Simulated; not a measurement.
# S_Cd in CdS (F-43m), charge 0, part 2 of 2

How does the lattice of CdS (F-43m) respond to S_Cd at charge 0, and which states lie at the filling edge? The model is a cell of 54 host atoms with 1 Cd taken out and 1 S put in.

Plane-wave PAW DFT, r2SCAN; relaxation and single points of a defect supercell.

So far. Step 2 (Relaxation, r2SCAN): Among the atoms that came to bonding distance: S22–S47 2.14 Å (from 2.55); S24–S47 2.19 Å (from 2.55).

**3. Levels and charges at this geometry**

Level of this step: plane-wave PAW DFT, r2SCAN; single point of a neutral defect supercell on the structure relaxed with r2SCAN; PAW set soft_1.

The relaxed structure is kept and the sampling changed to a 2×2×2 shifted mesh. This run also reports how far each state near the gap is spread.

The sampling is now a 2×2×2 shifted mesh.

Contents of q0.point/input.yaml:

```yaml
crystal:
  checkpoint: "../q0.relax_smeared.run"
  host: checkpoint
basis:
  ecutwfc: 500
  xc_grid: 2
hamiltonian:
  xc: r2scan
  pseudopotentials: { kind: paw, paw: { folder: soft_1 } }
kpoints:
  mp_grid: { grid: [2, 2, 2], shift: [0.5, 0.5, 0.5] }
scf:
  occupations: { method: fermi_dirac, width: 0.01 }
  max_iter: 100
output:
  forces: true
  eigenvalues: true
  charged_corrections:
    epsilon: 6.49
    static_epsilon: 10.34
    defect_position: [0.666667, 0.333333, 0.666667]
  eigenstates: { localisation: true }
  populations: true
  band_densities: [{ bands: [v1, v1] }, { bands: [c1, c1] }]
  write_density: true
  write_potential: true
  volumetric_format: npy
checkpoint:
  read: "../q0.relax_smeared.run"
  write: "../q0.point.run"
  compress: false
  write_wavefunctions: false
  write_every: 100000
```

The run is started by

```sh
dft run input.yaml --threads 5 --pin off --max-ram 37683MiB --backend cuda --events-out ev --progress --plain --runs-dir out
```

Numbers of over 12 decimals in the logs are rounded to 6 here.

What it wrote:

```text
[...]
crystal.checkpoint: the structure is that of <dir>, a `relax` run, at its step 13: its result, under r2scan at a charge of 0 e; 54 atoms read, 0 with a starting moment; crystal.structure_sha256 for this input is
[...]
GPU FFT provider: cuFFT
GPU libraries: cuBLAS 13.8.2, cuFFT 12.4.0, cuSOLVER 12.3.4
Crystal: 54 atoms, lattice volume = 1371.338 Å³
Basis set: ecut = 500 eV, 34717 PW (Γ), exchange–correlation on 192×192×192 points (8 copies of the dense FFT grid, shifted against one another)
Bands: 413, of which v1, the nominal top of the filled ones, is band 344 counted from 1 (343 counted from 0)
Symmetry: 1 space group operations
[...]
k-points: 4 of 8 (time reversal used)
[...]
Stability of the state it starts from, as read at its close in the unpolarized treatment: not read negative (Ritz values of 1 − χ₀K, real part plus size of imaginary part, from 0.97 to 1.1, by its mixing steps under no symmetry)
[...]
GPU buffer pool allocated for 884736 grid points (all kernels)
[...]
SCF iter   7: F=-240376.765249 eV  HF=-240376.765249 eV  |F-HF|=3.38e-8  |Δ(HF+E_count)|=   1.22e-8  Δρ=2.15e-6  dr2=8.79e-8  dr2_τ=5.22e-9  ethr=1.45e-11  ⟨swp⟩=19.2  Hψ=16733  notcnv=0
SCF 1 converged in 7 iterations: F = -240376.765249 eV  dr2 = 8.79e-8
[...]
SCF converged after 7 iterations
Free energy (F): -240376.765249 eV
[...]
Internal energy: -240376.765249 eV  (E = F + TS)
E sigma→0 (E₀):  -240376.765249 eV
Fermi energy:    7.420975 eV
[...]
--- Forces (eV/Å), atoms counted from 1 ---
  atom   1  Cd     0.02373735     0.02540770     0.02745227
  atom   2  S     -0.03940386    -0.00710780    -0.01060022
  [... 6 atoms left out ...]
  atom   9  Cd     0.03301508    -0.00522176     0.01696381
  [... 1 atom left out ...]
  atom  11  Cd     0.02241827     0.01800913     0.01632534
  [... 10 atoms left out ...]
  atom  22  S     -0.13718414    -0.06610122    -0.11702457
  [... 1 atom left out ...]
  atom  24  S      0.05567942    -0.05736939     0.10033290
  [... 3 atoms left out ...]
  atom  28  S      0.07871509     0.06015062     0.04154652
  [... 6 atoms left out ...]
  atom  35  Cd     0.02020615     0.03309273     0.02971300
  [... 4 atoms left out ...]
  atom  40  S     -0.02140406     0.01755868     0.02675256
  [... 2 atoms left out ...]
  atom  43  Cd     0.01634570     0.01099892     0.02804157
  [... 1 atom left out ...]
  atom  45  Cd     0.04219599     0.04280712     0.00471091
  [... 1 atom left out ...]
  atom  47  S      0.01440963     0.03037103    -0.07837162
  [... 7 atoms left out ...]
  max |Σ_I F_I| component: 1.24e-3 eV/Å
--- Band table (eV) ---
[...]
[... further k-points left out ...]
--- Löwdin populations: 54 sites ---
  site symbol       q [e]
     0     Cd     18.7049
     1      S      7.1084
  [... 6 atoms left out ...]
     8     Cd     18.7099
  [... 1 atom left out ...]
    10     Cd     18.7119
  [... 10 atoms left out ...]
    21      S      6.5870
  [... 1 atom left out ...]
    23      S      6.6335
  [... 3 atoms left out ...]
    27      S      7.0099
  [... 6 atoms left out ...]
    34     Cd     18.6984
  [... 4 atoms left out ...]
    39      S      7.0646
  [... 2 atoms left out ...]
    42     Cd     18.7128
  [... 1 atom left out ...]
    44     Cd     18.7190
  [... 1 atom left out ...]
    46      S      5.8981
  [... 7 atoms left out ...]
  spilling = 0.007203 (of n_electrons = 688.000000)
--- Band densities, each state counted as filled ---
  window                                       electrons  max residual (eV)  cut levels
  bands: [v1, v1]                               2.000000             2.4e-9           0
  bands: [c1, c1]                               2.000000             1.5e-4           0
```

Wall time 13 s (1 × NVIDIA H100 80GB HBM3 with 5 threads of AMD EPYC 7R13 (Zen 3), shared host); peak memory 2.9 GiB; 43 s of CPU time.

Under r2SCAN at a 2×2×2 shifted mesh the largest force component on this structure is 0.14 eV/Å, so it isn't at rest in these settings.

States next to the filling edge at the first k-point, on the run's own zero (eigenstates.tsv). The participation number counts the atoms that a state is spread over, of 54; bands count from 0.

| spin | band | energy (eV) | occupation | participation | largest share on | share |
| --- | --- | --- | --- | --- | --- | --- |
| both | 338 | 5.774 | 2.00 | 26.2 | S40 | 0.11 |
| both | 339 | 5.824 | 2.00 | 26.3 | S40 | 0.10 |
| both | 340 | 6.050 | 2.00 | 16.0 | S28 | 0.21 |
| both | 341 | 6.121 | 2.00 | 29.0 | S28 | 0.08 |
| both | 342 | 6.279 | 2.00 | 8.9 | S28 | 0.25 |
| both | 343 | 6.511 | 2.00 | 5.2 | S47 | 0.37 |
| both | 344 | 8.155 | 0.00 | 38.5 | Cd45 | 0.07 |
| both | 345 | 8.509 | 0.00 | 9.7 | S47 | 0.24 |
| both | 346 | 9.088 | 0.00 | 9.8 | S47 | 0.25 |
| both | 347 | 9.432 | 0.00 | 41.8 | Cd45 | 0.05 |
| both | 348 | 9.703 | 0.00 | 34.4 | Cd43 | 0.09 |

Under r2SCAN at the first k-point of a 2×2×2 shifted mesh, the highest filled state is spread over 5 of 54 atoms, and the lowest empty one, 1.64 eV above it, is spread over 39 of 54 atoms.

Löwdin populations of the atoms near the centre, and their excess over far atoms of the same element, which can also hold differences between inequivalent host sites (the log counts sites from 0):

| atom | distance from the centre (Å) | electrons | excess |
| --- | --- | --- | --- |
| S47 | 0.87 | 5.898 | -1.211 |
| S22 | 2.29 | 6.587 | -0.522 |
| S40 | 2.47 | 7.065 | -0.045 |
| S24 | 2.59 | 6.634 | -0.476 |
| S28 | 2.78 | 7.010 | -0.099 |
| Cd43 | 4.04 | 18.713 | 0.008 |
| Cd9 | 4.08 | 18.710 | 0.005 |
| Cd11 | 4.09 | 18.712 | 0.007 |

Smooth density of the highest filled band in the ac plane at fractional y = 0.333, through the centre, with atoms of Cd and S within 0.45 Å of it.

Ten steps, logarithmic in the rise over the least value, from '0' (0.00 Å⁻³) to '9' (0.36 Å⁻³), each cell a mean:
```
00000000001221122100000100000000000
00000000000110012210000000000000000
00000000000000000000000000000000000
00000000000000122321000000000000000
00000000000000135664011000000000000
00000000000000135787266420000000000
10000000011210013678289852000000001
21000000002331110245189973012200122
22100000001232123211047763024431002
10000110000000123431002432035653001
10000111011000112331010000024553112
21100011000000001110011000012332023
22100000000000000000001100000110012
11100000000000000000000000000000011
10000000000000000000000000000000112
32000000000000000000000110000000012
22100110000000000000000000000000001
00000111000000000000000000000000000
00000011000000000000000000000000000
00000000111000000000000000000000000
00000000000000000000000000000000000
00000000000000000000000000000000000
00000000012200000000000000000000000
00000000012321111000000000000000000
```
Columns run along a (12.5 Å), rows up along c (12.5 Å). Atoms in or near the plane, at fractional coordinates: Cd at (0.99, 0.01), Cd at (0.00, 0.34), Cd at (0.00, 0.66), Cd at (0.31, 0.01), Cd at (0.33, 0.33), Cd at (0.32, 0.68), Cd at (0.66, 0.99), Cd at (0.67, 0.33), S at (0.58, 0.71).

Smooth density of the lowest empty band in the ac plane at fractional y = 0.333, through the centre, with atoms of Cd and S within 0.45 Å of it.

Ten steps, logarithmic in the rise over the least value, from '0' (0.00 Å⁻³) to '9' (0.17 Å⁻³), each cell a mean:
```
10000000000110001123433530000000001
00000000000000001222223332100110000
00000000000000002455421122100010000
00000000000000111245653100000000000
00000000000000124554454210000000000
11000000000000125799633210000000000
11100000001111002589852110000000000
11110000011211001246753100000000001
11000000000110002455432100000000000
00000000100001111357764200000000000
00000000110001233223554310000000000
00000000010001233444321100000000000
00000000000001123455543210000000000
00000000000001123456655442100000000
00000000000001112345544444310000000
10000000000110111123445753310000001
10000000000010000011233330100000000
00000000000000000123211210000111000
11000000110001110023431001000121000
11000000010000111112332000000000001
11000000000000122222110000000000001
11100000000001122333332100000000001
11100000000001123344433321000001101
10100000001210122344434521100000112
```
Columns run along a (12.5 Å), rows up along c (12.5 Å). Atoms in or near the plane, at fractional coordinates: Cd at (0.99, 0.01), Cd at (0.00, 0.34), Cd at (0.00, 0.66), Cd at (0.31, 0.01), Cd at (0.33, 0.33), Cd at (0.32, 0.68), Cd at (0.66, 0.99), Cd at (0.67, 0.33), S at (0.58, 0.71).

Valence density in the ac plane at fractional y = 0.333, through the centre, with atoms of Cd and S within 0.45 Å of it. It is the smooth field of the valence electrons, not physical close to the nuclei.

Ten steps, logarithmic in the rise over the least value, from '0' (0 e/Å³) to '9' (22 e/Å³), each cell a mean:
```
97421111137886211111147996311111258
55311222212443211111113565311222123
11111122221111001122111111111222211
00000012221000000122210000000122211
00000001111000001122211000000011111
10000001233210001233332100000001121
52000001368752000133233210000001356
97310001269996211123334320000001479
98621111126886311222232210001111258
66521122222344211223221100001222224
12111122321111000122221000001233221
00000012222100000011111000000122221
00000001111100000000111000000011211
21000000122210000000122210000001233
74100000247753100000257752000001478
98510000148997310000258996210001379
88521111125898521111126897421111136
34321222222355421222222455321222212
01101122221111111123321111111222221
00000012221100000112221100000112221
00000001111100000001111100000001111
10000001233210000000122100000001232
52000001468741000001356531000002577
96310001379985100001369974100002589
```
Columns run along a (12.5 Å), rows up along c (12.5 Å). Atoms in or near the plane, at fractional coordinates: Cd at (0.99, 0.01), Cd at (0.00, 0.34), Cd at (0.00, 0.66), Cd at (0.31, 0.01), Cd at (0.33, 0.33), Cd at (0.32, 0.68), Cd at (0.66, 0.99), Cd at (0.67, 0.33), S at (0.58, 0.71).

From the caveats of place-levels on the r2SCAN run of this state at a 2×2×2 shifted mesh, each cut to its opening words:

- charge 0: the far atoms show a dipole or second moment of the defect's charge, for which the correction takes or leaves out 0.055 eV: further moments aren't read, and [...]
- charge 0: its sublattices stand up to 0.0110 Å off the host's, which by the two runs' forces adds about +0.02 eV to its energy against the host's, and moves the band [...]

**4. Summary of results**

```
charge                                                                 : 0
total moment                                                           : none, the run has no spin polarisation
energy gained in the first finished relaxation of this state as set up : 2.39 eV, from the randomly displaced start
largest displacement from the ideal sites                              : 0.87 Å
neighbours of S47                                                      : S 2.14, S 2.19, S 2.81, S 3.32, Cd 3.53, Cd 3.56, Cd 3.61 Å
move of S47 off its site                                               : 0.87 Å
highest filled state at the first k-point                              : spread over 5 of 54 atoms
lowest empty state at the first k-point                                : 1.64 eV above it, spread over 39 of 54 atoms
```

**Reading.** At charge 0 the cell relaxes by 2.39 eV from its start (a figure that depends in part on that start) in its first finished relaxation; after the last one (r2SCAN) atoms stand up to 0.87 Å from the ideal sites; at the first k-point the highest filled state is spread over 5 of 54 atoms and the lowest empty one lies 1.64 eV above it. place-levels (r2SCAN) holds charge 0 at 0 μB (lowest) and 2 μB (0.26 eV over the lowest), and puts (+1/0) at 0.43 eV and (0/−1) at 1.32 eV above the valence top, with a gap of 1.54 eV. The energy fell by 2.391 eV from the randomly displaced start; against the sites as typed, S47 ends farthest off, by 0.87 Å, once the mean shift is taken out. S47 ends 0.87 Å from where it was put, so the defect's name tells the start alone. Fixed occupations did not converge here, and a width of 0.01 eV did. Keep in mind: r2SCAN makes the gap too small and tends to spread out bound carriers; spin–orbit coupling, which can matter with heavy atoms, is left out; force components of up to 0.14 eV/Å remain in a run at the final settings.

[Logs are printed without paths, hosts, clocks, repeated set-up lines and the standing remarks that a program may print on its own settings, such as how far it seeks lower states.]

[Hosts, paths, dates, database ids (printed as entryN), source tags and the programs' standing remarks are cut or masked in the printed files.]

[A defect's name tells the site on which it was built; relaxed atoms can leave that site.]

[For some hosts the program warned that the k-mesh of the response run may be too coarse for force constants and the static dielectric constant; such warnings are not shown here.]
